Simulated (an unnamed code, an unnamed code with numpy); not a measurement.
## TiO2: Seebeck coefficient, 600 K against p-type doping, fitted and tested on a withheld row

System: TiO2, 4 Ti and 8 O in the cell, space group Fd-3m. Cell as run: a = 5.888, b = 5.888, c = 5.888 Å, angles 60.0, 60.0, 60.0°, 12 atoms. From the study “Carriers in TiO2”.

Method: DFT PBEsol, scalar-relativistic, plane waves, PAW; PAW set soft_1 (unnamed code). Settings shared by all rows: cutoff 600 eV. Semilocal functionals usually give gaps that are too small, and light masses that are too light along with them.

Boltzmann transport in rigid bands with a constant relaxation time, without phonon drag. Mean of the diagonal.

Computed values, one withheld:

```
p-type doping (cm⁻³)  Seebeck coefficient, 600 K (μV/K)
            1.000e17                             1056.5
            1.000e18                              858.0
            3.000e18                              763.4
            1.000e19                              659.6
            3.000e19                              564.9
            1.000e20                              461.1
            3.000e20                              366.3
            1.000e21                                  ?
```

**Question.** Choose a law, fit it, and give the withheld Seebeck coefficient, 600 K (p-type doping = 1.000e21 cm⁻³).

**Law.** For a non-degenerate semiconductor the Seebeck coefficient moves by (k/e) ln 10 = 198 μV/K for each decade of carriers, a straight line in log10 n. Only rows with |S| over 200 μV/K (a picked bound, near the onset of degeneracy) and past any maximum of |S| are used. In symbols, S = c0 + c1 log10 n, with Seebeck coefficient, 600 K in μV/K.

**Fit.** Least squares on 7 rows: the means are 18.9187 for log10 n and 675.686 for the value; the sums about the means are Sxx = 8.63634 and Sxy = -1714.21. So c1 = Sxy/Sxx = -198.488 and c0 = 675.686 − c1 × 18.9187 = 4430.83.

```
p-type doping (cm⁻³)  log10 n  computed      fit  computed − fit
            1.000e17       17    1056.5  1056.53           -0.03
            1.000e18       18     858.0   858.05           -0.05
            3.000e18   18.477     763.4   763.37            0.03
            1.000e19       19     659.6   659.56            0.04
            3.000e19   19.477     564.9   564.88            0.02
            1.000e20       20     461.1   461.07            0.03
            3.000e20   20.477     366.3   366.39           -0.09
```

The slope is -198 μV/K a decade, 100 % of the non-degenerate 198.

**Prediction.** At p-type doping = 1.000e21 cm⁻³, log10 n = 21, so the law predicts 262.58 μV/K. The computed value is 262.1 μV/K, 0.48 below the prediction (0.2 % of it). The row lies beyond the fitted rows, so this is an extrapolation. The miss is 10 times the rms residual of the fit, 0.05.

Measured cost of this study's runs, whether or not they are used above (unnamed code, PBEsol, TiO2, 12 atoms, cutoff 600 eV), all on 4 threads of Arm Neoverse V1, shared host:

| run | k-mesh | dense mesh | runs | wall time |
| --- | --- | --- | --- | --- |
| SCF | 4×4×4 | – | 1 | 3 s |
| cell relaxation | 6×6×6 | – | 2 | 10 to 22 s each |
| SCF, dense-mesh levels and bands, from a saved state | 6×6×6 | 10×10×10 | 1 | 15 s |
| SCF and states at listed k-points, from a saved state | 6×6×6 | – | 3 | 6.5 to 20 s each |

Each time is that of one step. Some steps read the files of earlier runs, which need not all be listed here.

[Launcher and loader lines and one remark on files are left out of these logs.]

[Logs are printed without paths, hosts, clocks, repeated set-up lines and the standing remarks that a program may print on its own settings, such as how far it seeks lower states.]

[Hosts, paths, dates, database ids (printed as entryN), source tags and the programs' standing remarks are cut or masked in the printed files.]
